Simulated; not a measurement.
# Calculated records

How PbS (Galena, Fm-3m) expands on warming. The structure is cubic, space group Fm-3m (No. 225). Conventional cell: a = 5.846 Å, b = 5.846 Å, c = 5.846 Å, α = 90.00°, β = 90.00°, γ = 90.00°. Nearest to Pb lie 6 S at 2.92 Å. Nearest to S lie 6 Pb at 2.92 Å. Farther neighbours and most contacts between anions are not listed. The calculation used DFT LDA, scalar-relativistic, plane waves, PAW, with cutoff 550 eV, 12×12×12 k-mesh, Gaussian occupations, smearing width 0.01 eV, search for lower states off, highest temperature 800 K, menu sort converge, 4×4×4 q-mesh, PAW set soft 2 in one of its runs. The settings of these figures are LDA, 550 eV, k 12×12×12, q 4×4×4 and the C_P at 298 K is 25.27 J/mol-atom/K. The entropy at 298 K is 44.71 J/mol-atom/K. The isothermal bulk modulus at 298 K is 51.28 GPa and the volume at 298 K is 25.43 Å³/atom. It took 7 runs, 57 min in all on 8 threads of Arm Neoverse V2, shared host (the runs of this entry). No expansion can be quoted for PbS (Galena): by the log the coefficient moves by up to 358 × 10⁻⁶/K with the way the phonon sums are taken, more than any value in its table, so a denser q-mesh is needed. At some temperatures (first at 600 K) the program's own estimate of the fit error is large against the linear coefficients, so those rows are unreliable. The database entry behind the starting cell differs from later determinations by our own check (about 0.1 % short). The program's warnings: thermal expansion settings. Between 298.15 and 650 K the bulk modulus falls by 48 % and the Grüneisen parameter grows; in this range the quasi-harmonic approximation, which lacks anharmonicity at fixed volume, tends to overshoot.

```
CELL_PARAMETERS angstrom
0.00000 2.92306 2.92306
2.92306 0.00000 2.92306
2.92306 2.92306 0.00000
ATOMIC_POSITIONS crystal
Pb 0.00000 0.00000 0.00000
S 0.50000 0.50000 0.50000
```

[Logs are printed without paths, hosts, clocks, repeated set-up lines and the standing remarks that a program may print on its own settings, such as how far it seeks lower states.]

[Hosts, paths, dates, database ids (printed as entryN), source tags and the programs' standing remarks are cut or masked in the printed files.]

[A step with changed settings may run another functional than the one named; its input shows which.]
